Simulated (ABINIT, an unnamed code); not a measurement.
# GaP (F-43m): elastic constants by linear response, part 4 of 4

Wanted: the second derivatives of the energy of GaP (F-43m) by strain, field and displacement.

ABINIT 10.8.3; DFT LDA, scalar-relativistic, plane waves, PseudoDojo norm-conserving pseudopotentials.

So far, gap on the k-mesh (eV): step 2 (a probe with smearing) 1.50; step 5 (empty bands) 1.39.

### Step 9. Finite strains in the unnamed code

Finite strains of the cell give the same constants by another road.

This step: DFT LDA, scalar-relativistic, plane waves, PseudoDojo norm-conserving pseudopotentials (unnamed code).

Input file input.yaml:

```yaml
crystal:
  lattice:
    - [-2.6937988391, 0.0, 2.6937988391]
    - [0.0, 2.6937988391, 2.6937988391]
    - [-2.6937988391, 2.6937988391, 0.0]
  atoms:
    - { symbol: Ga, position: [0.0, 0.0, 0.0] }
    - { symbol: P, position: [0.25, 0.25, 0.25] }
kpoints:
  mp_grid: { grid: [12, 12, 12] }
hamiltonian:
  xc: lda
  pseudopotentials: { kind: nc, accuracy: standard }
scf:
  occupations: { method: fixed }
output:
  forces: true
  stress: true
  eigenvalues: true
basis:
  ecutwfc: 1333.358
elastic:
  mode: relaxed_ion
```

Launch:

```sh
dft run input.yaml --threads 8 --pin off --max-ram 16384MiB --backend cpu --events-out ev --progress --plain --runs-dir out
```

The log of the run:

```text
Engine: dft, aarch64-unknown-linux-gnu
Pseudopotentials: kind: nc
Pseudopotential: Ga, nc, valence charge 13, recommended cutoff 1088.45545 eV (normal), Ga.nc.paw (PseudoDojo's, or run here from an input of PseudoDojo's; its table is named by hamiltonian.pseudopotentials.accuracy)
Pseudopotential: P, nc, valence charge 5, recommended cutoff 653.07327 eV (normal), P.nc.paw (PseudoDojo's, or run here from an input of PseudoDojo's; its table is named by hamiltonian.pseudopotentials.accuracy)
Functional definition: SPW92
  exchange = slater_x
  correlation = pw_c
Crystal: 2 atoms, lattice volume = 39.095 Å³
Basis set: ecut = 1333.358 eV, 4285 PW (Γ)
Bands: 13, of which v1, the nominal top of the filled ones, is band 9 counted from 1 (8 counted from 0)
Symmetry: 24 space group operations
Space group: F-43m (ITA 216), of the structure as read, at distance tolerance 3.4e-5 Å
k-points: 72 of 1728 (time reversal used)
Non-local potential: Ga, projectors of the file, l = 0: 2, l = 1: 2, l = 2: 2
Non-local potential: P, projectors of the file, l = 0: 2, l = 1: 2, l = 2: 2
Initial density: superposition of atomic densities (chi_scale 0.1, normalization cell, long waves kept (reshape's long-wave potential 0.00 eV rms))
Initial wavefunctions: pseudopotential atomic-orbital guess
Functional: x = slater, c = lda
SCF iter   1: F=—  HF=-2268.252098 eV  |F-HF|=—  |Δ(HF+E_count)|=         —  Δρ=3.97e-2  dr2=6.41e-1  ethr=3.10e-3  ⟨swp⟩=5.1  Hψ=4972  notcnv=0  defer=126
preconditioner: auto → none  [insulator: Δε(μ)=1.828 eV  Ē_g=15.521 eV  n_scr=14 (ndim 8)  ℏωp=25.2 eV  f_vac=0.000  ε∞_Penn≈3.6]
SCF iter   2: F=—  HF=-2268.072836 eV  |F-HF|=—  |Δ(HF+E_count)|=   1.79e-1  Δρ=1.72e-2  dr2=7.95e-2  ethr=3.10e-3  ⟨swp⟩=2.8  Hψ=1776  notcnv=0  defer=132
SCF iter   3: F=—  HF=-2268.055324 eV  |F-HF|=—  |Δ(HF+E_count)|=   1.75e-2  Δρ=4.77e-3  dr2=7.15e-3  ethr=4.42e-4  ⟨swp⟩=2.9  Hψ=1353  notcnv=0  defer=136
SCF iter   4: F=—  HF=-2268.053534 eV  |F-HF|=—  |Δ(HF+E_count)|=   1.79e-3  Δρ=8.02e-4  dr2=9.15e-5  ethr=3.97e-5  ⟨swp⟩=2.5  Hψ=1322  notcnv=0  defer=136
SCF iter   5: F=—  HF=-2268.053545 eV  |F-HF|=—  |Δ(HF+E_count)|=   1.16e-5  Δρ=1.24e-4  dr2=1.82e-6  ethr=5.08e-7  ⟨swp⟩=2.7  Hψ=1655  notcnv=0  defer=136
SCF iter   6: F=—  HF=-2268.053497 eV  |F-HF|=—  |Δ(HF+E_count)|=   4.78e-5  Δρ=4.98e-5  dr2=4.16e-7  ethr=1.01e-8  ⟨swp⟩=2.3  Hψ=1499  notcnv=0  defer=44
SCF iter   7: F=—  HF=-2268.053497 eV  |F-HF|=—  |Δ(HF+E_count)|=   1.92e-7  Δρ=2.74e-6  dr2=1.35e-9  ethr=2.31e-9  ⟨swp⟩=2.2  Hψ=1459  notcnv=0  defer=44
SCF iter   8: F=—  HF=-2268.053497 eV  |F-HF|=—  |Δ(HF+E_count)|=   1.43e-9  Δρ=5.72e-7  dr2=1.06e-10  ethr=7.49e-12  ⟨swp⟩=2.0  Hψ=1561  notcnv=0  defer=44
SCF iter   9: F=—  HF=-2268.053497 eV  |F-HF|=—  |Δ(HF+E_count)|=  4.14e-11  Δρ=3.57e-8  dr2=1.74e-13  ethr=5.88e-13 (applied; sched 1.00e-12)  ⟨swp⟩=2.7  Hψ=1579  notcnv=0  defer=44
SCF iter  10: F=-2268.053497 eV  HF=-2268.053497 eV  |F-HF|=0.00e0  |Δ(HF+E_count)|=  4.55e-13  Δρ=3.51e-9  dr2=2.88e-15  ethr=1.00e-12  ⟨swp⟩=7.3  Hψ=5678  notcnv=0
SCF 1 converged in 10 iterations: F = -2268.053497 eV  dr2 = 2.88e-15
Crystal: 2 atoms, lattice volume = 38.939 Å³
Basis set: ecut = 1333.358 eV, 4283 PW (Γ)
Symmetry: 8 space group operations
k-points: 163 of 1728 (time reversal used)
Initial density: handed on by an earlier stage of this run
Initial wavefunctions: those handed on with the density
iter 1 solved again at ethr=2.24e-7 eV; its pass at ethr=3.10e-3 eV (dr2=4.03e-5 eV) is discarded
SCF iter   1: F=—  HF=-2268.053242 eV  |F-HF|=—  |Δ(HF+E_count)|=         —  Δρ=3.09e-4  dr2=3.98e-5  ethr=2.24e-7  ⟨swp⟩=2.6  Hψ=13900  notcnv=0  defer=259
preconditioner: auto → none  [insulator: Δε(μ)=1.350 eV  Ē_g=15.664 eV  n_scr=14 (ndim 8)  ℏωp=25.2 eV  f_vac=0.002  ε∞_Penn≈3.6]
SCF iter   2: F=—  HF=-2268.053230 eV  |F-HF|=—  |Δ(HF+E_count)|=   1.18e-5  Δρ=1.19e-4  dr2=4.45e-6  ethr=2.21e-7  ⟨swp⟩=2.2  Hψ=2649  notcnv=0  defer=110
SCF iter   3: F=—  HF=-2268.053229 eV  |F-HF|=—  |Δ(HF+E_count)|=   1.01e-6  Δρ=3.49e-5  dr2=3.46e-7  ethr=2.47e-8  ⟨swp⟩=2.1  Hψ=2769  notcnv=0  defer=5
SCF iter   4: F=—  HF=-2268.053215 eV  |F-HF|=—  |Δ(HF+E_count)|=   1.44e-5  Δρ=9.34e-6  dr2=1.21e-8  ethr=1.92e-9  ⟨swp⟩=2.7  Hψ=3461  notcnv=0
SCF iter   5: F=—  HF=-2268.053215 eV  |F-HF|=—  |Δ(HF+E_count)|=   1.52e-9  Δρ=2.14e-6  dr2=7.62e-10  ethr=6.72e-11  ⟨swp⟩=2.2  Hψ=3142  notcnv=0
SCF iter   6: F=—  HF=-2268.053215 eV  |F-HF|=—  |Δ(HF+E_count)|=  3.57e-10  Δρ=5.41e-7  dr2=3.97e-11  ethr=4.23e-12  ⟨swp⟩=2.1  Hψ=3251  notcnv=0
SCF iter   7: F=—  HF=-2268.053215 eV  |F-HF|=—  |Δ(HF+E_count)|=  1.68e-11  Δρ=1.39e-7  dr2=2.63e-12  ethr=2.21e-13 (applied; sched 1.00e-12)  ⟨swp⟩=2.3  Hψ=3468  notcnv=0
SCF iter   8: F=-2268.053215 eV  HF=-2268.053215 eV  |F-HF|=4.55e-13  |Δ(HF+E_count)|=  1.82e-12  Δρ=2.79e-8  dr2=9.91e-14  ethr=1.00e-12  ⟨swp⟩=4.2  Hψ=9321  notcnv=0
SCF 2 converged in 8 iterations: F = -2268.053215 eV  dr2 = 9.91e-14
Crystal: 2 atoms, lattice volume = 39.252 Å³
Basis set: ecut = 1333.358 eV, 4301 PW (Γ)
iter 1 solved again at ethr=2.39e-11 eV; its pass at ethr=3.10e-3 eV (dr2=4.31e-9 eV) is discarded
SCF iter   1: F=—  HF=-2268.053224 eV  |F-HF|=—  |Δ(HF+E_count)|=         —  Δρ=3.27e-6  dr2=2.91e-9  ethr=2.39e-11  ⟨swp⟩=3.7  Hψ=13723  notcnv=0  defer=177
preconditioner: auto → none  [insulator: Δε(μ)=1.380 eV  Ē_g=15.629 eV  n_scr=14 (ndim 8)  ℏωp=25.1 eV  f_vac=0.003  ε∞_Penn≈3.6]
SCF iter   2: F=—  HF=-2268.053224 eV  |F-HF|=—  |Δ(HF+E_count)|=  3.37e-10  Δρ=1.34e-6  dr2=3.77e-10  ethr=1.62e-11  ⟨swp⟩=2.8  Hψ=3386  notcnv=0  defer=177
SCF iter   3: F=—  HF=-2268.053224 eV  |F-HF|=—  |Δ(HF+E_count)|=  6.73e-11  Δρ=5.20e-7  dr2=5.44e-11  ethr=2.10e-12  ⟨swp⟩=1.3  Hψ=2305  notcnv=0  defer=177
SCF iter   4: F=—  HF=-2268.053224 eV  |F-HF|=—  |Δ(HF+E_count)|=  1.05e-11  Δρ=5.54e-8  dr2=3.89e-13  ethr=3.02e-13 (applied; sched 1.00e-12)  ⟨swp⟩=2.2  Hψ=2703  notcnv=0  defer=177
SCF iter   5: F=-2268.053224 eV  HF=-2268.053224 eV  |F-HF|=4.55e-13  |Δ(HF+E_count)|=  4.55e-13  Δρ=1.47e-8  dr2=3.31e-14  ethr=1.00e-12  ⟨swp⟩=5.0  Hψ=7643  notcnv=0
SCF 3 converged in 5 iterations: F = -2268.053224 eV  dr2 = 3.31e-14
Crystal: 2 atoms, lattice volume = 39.174 Å³
SCF iter   1: F=—  HF=-2268.053430 eV  |F-HF|=—  |Δ(HF+E_count)|=         —  Δρ=5.65e-8  dr2=3.66e-14  ethr=1.00e-12  ⟨swp⟩=7.5  Hψ=14070  notcnv=0  defer=216
preconditioner: auto → none  [insulator: Δε(μ)=1.387 eV  Ē_g=15.638 eV  n_scr=14 (ndim 8)  ℏωp=25.2 eV  f_vac=0.003  ε∞_Penn≈3.6]
[...]
SCF iter   7: F=-2268.053359 eV  HF=-2268.053359 eV  |F-HF|=4.55e-13  |Δ(HF+E_count)|=  4.55e-13  Δρ=8.36e-9  dr2=1.93e-14  ethr=1.00e-12  ⟨swp⟩=5.1  Hψ=13159  notcnv=0
SCF 8 converged in 7 iterations: F = -2268.053359 eV  dr2 = 1.93e-14
relax step   3: F+E_penalty+E_count = -2268.05335889 eV  Δ(F+E_penalty+E_count) = -9.481e-6 eV  max|allowed force component| = 3.148e-7 eV/Å  Δτ_max = 0.0007 Å  (7 SCF iters, accepted)
[...]
relax step   1: F+E_penalty+E_count = -2268.05345018 eV  Δ(F+E_penalty+E_count) = +0.000e0 eV  max|allowed force component| = 1.617e-2 eV/Å  Δτ_max = 0.0000 Å  (9 SCF iters, accepted)
[...]
relax step   2: F+E_penalty+E_count = -2268.05346262 eV  Δ(F+E_penalty+E_count) = -1.244e-5 eV  max|allowed force component| = 2.787e-7 eV/Å  Δτ_max = 0.0008 Å  (7 SCF iters, accepted)
[...]
relax step   1: F+E_penalty+E_count = -2268.05345018 eV  Δ(F+E_penalty+E_count) = +0.000e0 eV  max|allowed force component| = 1.617e-2 eV/Å  Δτ_max = 0.0000 Å  (9 SCF iters, accepted)
[...]
relax step   2: F+E_penalty+E_count = -2268.05346262 eV  Δ(F+E_penalty+E_count) = -1.244e-5 eV  max|allowed force component| = 4.656e-10 eV/Å  Δτ_max = 0.0008 Å  (7 SCF iters, accepted)
[...]
relax step   1: F+E_penalty+E_count = -2268.05330913 eV  Δ(F+E_penalty+E_count) = +0.000e0 eV  max|allowed force component| = 3.235e-2 eV/Å  Δτ_max = 0.0000 Å  (9 SCF iters, accepted)
iter 1 solved again at ethr=1.64e-8 eV; its pass at ethr=3.10e-3 eV (dr2=2.95e-6 eV) is discarded
SCF iter   1: F=—  HF=-2268.053405 eV  |F-HF|=—  |Δ(HF+E_count)|=         —  Δρ=1.26e-4  dr2=3.60e-6  ethr=1.64e-8  ⟨swp⟩=2.4  Hψ=21827  notcnv=0  defer=555
SCF iter   2: F=—  HF=-2268.053402 eV  |F-HF|=—  |Δ(HF+E_count)|=   2.73e-6  Δρ=5.55e-5  dr2=5.29e-7  ethr=1.64e-8  ⟨swp⟩=2.7  Hψ=6253  notcnv=0  defer=32
SCF iter   3: F=—  HF=-2268.053359 eV  |F-HF|=—  |Δ(HF+E_count)|=   4.31e-5  Δρ=1.30e-5  dr2=2.97e-8  ethr=2.94e-9  ⟨swp⟩=1.0  Hψ=3649  notcnv=0
SCF iter   4: F=—  HF=-2268.053359 eV  |F-HF|=—  |Δ(HF+E_count)|=   5.15e-9  Δρ=1.68e-6  dr2=4.37e-10  ethr=1.65e-10  ⟨swp⟩=2.1  Hψ=5484  notcnv=0
SCF iter   5: F=—  HF=-2268.053359 eV  |F-HF|=—  |Δ(HF+E_count)|=  3.91e-11  Δρ=4.78e-7  dr2=2.96e-11  ethr=2.43e-12  ⟨swp⟩=2.1  Hψ=6120  notcnv=0
SCF iter   6: F=—  HF=-2268.053359 eV  |F-HF|=—  |Δ(HF+E_count)|=  3.18e-12  Δρ=7.95e-8  dr2=6.21e-13  ethr=1.65e-13 (applied; sched 1.00e-12)  ⟨swp⟩=2.4  Hψ=5885  notcnv=0
SCF iter   7: F=-2268.053359 eV  HF=-2268.053359 eV  |F-HF|=9.09e-13  |Δ(HF+E_count)|=  9.09e-13  Δρ=1.38e-8  dr2=6.57e-14  ethr=1.00e-12  ⟨swp⟩=5.1  Hψ=13356  notcnv=0
SCF 17 converged in 7 iterations: F = -2268.053359 eV  dr2 = 6.57e-14
relax step   2: F+E_penalty+E_count = -2268.05335889 eV  Δ(F+E_penalty+E_count) = -4.976e-5 eV  max|allowed force component| = 9.685e-7 eV/Å  Δτ_max = 0.0015 Å  (7 SCF iters, accepted)
iter 1 solved again at ethr=1.00e-12 eV; its pass at ethr=3.10e-3 eV (dr2=4.58e-13 eV) is discarded
SCF iter   1: F=—  HF=-2268.053359 eV  |F-HF|=—  |Δ(HF+E_count)|=         —  Δρ=1.31e-8  dr2=5.87e-14  ethr=1.00e-12  ⟨swp⟩=2.1  Hψ=20057  notcnv=0
SCF iter   2: F=-2268.053359 eV  HF=-2268.053359 eV  |F-HF|=1.36e-12  |Δ(HF+E_count)|=  1.36e-12  Δρ=3.30e-9  dr2=1.26e-15  ethr=1.00e-12  ⟨swp⟩=5.4  Hψ=13532  notcnv=0
SCF 18 converged in 2 iterations: F = -2268.053359 eV  dr2 = 1.26e-15
SCF converged after 10 iterations
Free energy (F): -2268.053497 eV
Harris-Foulkes:  -2268.053497 eV  (|F-HF|=0.00e0)
Internal energy: -2268.053497 eV  (E = F + TS)
E sigma→0 (E₀):  -2268.053497 eV
Fermi energy:    7.822474 eV
--- Per-component energies (eV) ---
  E_band       = -48.372312
  E_kinetic    = 1770.970066
  E_local      = -1791.700346  (includes V_loc(G=0)·N_el)
  E_nonlocal   = -1005.142783
  E_hartree    = 702.193237
  E_xc         = -616.403081
  E_vxc        = -426.885722  (∫ρ·V_xc dr)
  E_ewald      = -1327.970590
  E_smearing   = -0.000000  (= −TS)
  E_closure    = 0.000000  (closes the sum)
  Σ components = -2268.053497   (vs F -2268.053497, Δ=0.00e0)
--- Forces (eV/Å), atoms counted from 1 ---
  atom   1  Ga    -0.00000000    -0.00000000     0.00000000
  atom   2  P      0.00000000     0.00000000     0.00000000
  max |Σ_I F_I| component: 5.32e-17 eV/Å
--- Stress (GPa, compression-positive) ---
        0.003794       0.000000       0.000000
        0.000000       0.003794       0.000000
        0.000000       0.000000       0.003794
  P = ⅓ Tr σ = 0.0038 GPa (0.038 kbar)
--- Band table (eV; the first three rows and the last of 72) ---
  k-point 0: bands = [... 5 lower, -4.9627, 7.8225, 7.8225, 7.8225, 9.7158, 11.6112, 11.6112, 11.6112]
  k-point 1: bands = [... 5 lower, -4.8680, 6.8934, 7.7037, 7.7037, 10.1930, 11.7904, 11.7904, 11.8314]
  k-point 2: bands = [... 5 lower, -4.5900, 5.3545, 7.4259, 7.4259, 10.2235, 12.1863, 12.1863, 12.8384]
  k-point 71: bands = [... 5 lower, -1.6921, 1.0276, 4.0405, 4.1837, 12.4328, 12.7400, 13.8302, 13.8969]
--- Elastic constants: 2 strain directions × 4 members + reference (group order 24) ---
  dense FFT box of the reference and of every strained cell: 48×48×48
  strains applied: 11, 23; error gains: componentwise 1.00 (the most a stress slope's error grows in a printed constant), spectral 1.73 (1 for all six strains in a standard setting)
  C = ∂σ_k/∂η_j (tension-positive GPa; Voigt order 11 22 33 23 13 12):
       142.448     63.734     63.734      0.000      0.000     -0.000
        63.734    142.448     63.734      0.000      0.000     -0.000
        63.734     63.734    142.448      0.000      0.000      0.000
        -0.000      0.000      0.000     70.838     -0.000     -0.000
        -0.000     -0.000      0.000      0.000     70.838      0.000
        -0.000      0.000      0.000      0.000      0.000     70.838
  reference stress σ⁰ (GPa):     -0.004     -0.004     -0.004     -0.000     -0.000     -0.000
  C* (energy form; C + prestress term) asymmetry max|C*_kj − C*_jk| = 1.421e-14 GPa — a small one proves nothing (zero by symmetry where the batch's group is 432, −43m or m−3m); a large one is finite-difference/SCF noise where every solve meets its electron count
  moduli (Voigt/Reuss/Hill, GPa): K = 89.97/89.97/89.97   G = 58.25/53.67/55.96   E = 139.04   ν = 0.242
  mechanically stable: yes (min eigenvalue of sym C = 70.84 GPa)
  strain η (Voigt 11):  stress-route row diagonal C_11 = 142.45 GPa, energy-path curvature d²(F+E_count+ΔE)/dδ²/Ω₀ = 142.45 GPa
    cells at ±δ against ±2δ: C31 63.74 and 63.74 GPa, apart by 0.00 % of the column's largest entry
         δ    σ_11 (GPa)             F (eV)   n_scf  n_hpsi   n_pw
    -4.000e-3      -0.5761       -2268.0532147       8   43462   4327   relax 0 steps, max|allowed force component| 3.12e-17 eV/Å
    -2.000e-3      -0.2893       -2268.0534258       2   24433   4336   relax 0 steps, max|allowed force component| 1.39e-17 eV/Å
     2.000e-3       0.2805       -2268.0534295       2   24186   4354   relax 0 steps, max|allowed force component| 1.39e-17 eV/Å
     4.000e-3       0.5634       -2268.0532236       5   31255   4368   relax 0 steps, max|allowed force component| 1.39e-17 eV/Å
  strain η (Voigt 23):  stress-route row diagonal C_44 = 70.84 GPa, energy-path curvature d²(F+E_count+ΔE)/dδ²/Ω₀ = 70.84 GPa
    cells at ±δ against ±2δ: C44 70.84 and 70.84 GPa, apart by 0.00 % of the column's largest entry
         δ    σ_23 (GPa)             F (eV)   n_scf  n_hpsi   n_pw
    -4.000e-3      -0.2834       -2268.0533589       2   36115   4349   relax 3 steps, max|allowed force component| 3.15e-7 eV/Å
    -2.000e-3      -0.1417       -2268.0534626       2   36123   4344   relax 2 steps, max|allowed force component| 2.79e-7 eV/Å
     2.000e-3       0.1417       -2268.0534626       2   36083   4344   relax 2 steps, max|allowed force component| 4.66e-10 eV/Å
     4.000e-3       0.2834       -2268.0533589       2   36147   4349   relax 2 steps, max|allowed force component| 9.68e-7 eV/Å
```

Elapsed: 85 s, on 8 threads of Arm Neoverse V1, shared host; peak memory 0.94 GiB; 11 min of CPU time.

Numbers from this step:

| Item | Value |
| --- | --- |
| pressure | 0.003794 GPa |

The Voigt bulk modulus by finite strains is 89.97 GPa.

### Step 10. The two compared

The two runs side by side. Further quantities:

```
 quantity  ABINIT  unnamed
C11 (GPa)   142.4   142.4
C12 (GPa)   63.72   63.73
C13 (GPa)   63.72   63.73
C22 (GPa)   142.4   142.4
C23 (GPa)   63.72   63.73
C33 (GPa)   142.4   142.4
C44 (GPa)   70.83   70.84
C55 (GPa)   70.83   70.84
C66 (GPa)   70.83   70.84
```

### Step 11. Outcome

| Property | Result |
| --- | --- |
| space group after relaxation | F-43m |
| volume per atom | 19.5 Å³ |
| highest optical zone-centre mode (no LO-TO term) | 365.1 cm⁻¹ |
| highest mode moved by the LO-TO term | 395.3 cm⁻¹ |
| mean high-frequency dielectric constant | 10.8 |
| largest Born charge in size (third of the trace) | 2.06 e |
| mean static dielectric constant | 12.6 |
| C11, C33, C44, C12 (relaxed ions) | 142.4, 142.4, 70.83, 63.72 GPa |
| imaginary optical modes at the zone centre (no q mesh in this session) | none |

In words: GaP (F-43m) has a bulk modulus of 89.95 GPa (Voigt mean, relaxed ions). Its largest piezoelectric constant is 0.13 C/m² in size. At the LDA level the optical modes of GaP (F-43m) at the zone centre (no LO-TO term) lie at 365 cm⁻¹. Along the directions run, the highest mode that the macroscopic field moves lies at 395 cm⁻¹. Lattice motion raises the mean dielectric constant from 10.76 to 12.61. Letting the ions relax under strain lowers the stiffness by up to 25 GPa. Strain response and finite strains agree within 0.0 % of the largest constant. The Born charge of Ga is 2.046 e against a formal charge of +3: moving the atom carries less polarisation than a rigid ion would, as is usual in tetrahedral, largely covalent crystals. The Lyddane-Sachs-Teller relation holds: (ωLO/ωTO)² is 1.17 and ε₀/ε∞ is 1.17. These are harmonic frequencies at zero temperature: anharmonic shifts and linewidths and thermal expansion are left out.

Computed beside measured:

```
                                       quantity  measured  LDA PseudoDojo norm-conserving, ABINIT
static dielectric constant (mean of the tensor)    11.147                         12.61 (+13.2 %)
                 Raman mode, TO at Gamma (cm⁻¹)     367.3                            365 (-0.6 %)
              infrared mode, TO at Gamma (cm⁻¹)     366.3                            365 (-0.3 %)
```

Measured values from arxiv:2105.06662 (2021).

**Verdict.** The static dielectric constant is off by +13.2 %: fair agreement. The Raman mode is off by -0.6 %: good agreement. The infrared mode is off by -0.3 %: good agreement. The grades are ours: good and fair within 10 and 25 % for the static dielectric constant, 3 and 7 % for the Raman mode and 3 and 7 % for the infrared mode. Zero-point motion and thermal expansion (measured at up to 300 K) are not in the computed static dielectric constant, Raman mode and infrared mode.

[Host names and launcher messages were left out of these logs when they were recorded.]

[Logs are printed without paths, hosts, clocks, repeated set-up lines and the standing remarks that a program may print on its own settings, such as how far it seeks lower states.]

[Hosts, paths, dates, database ids (printed as entryN), source tags and the programs' standing remarks are cut or masked in the printed files.]
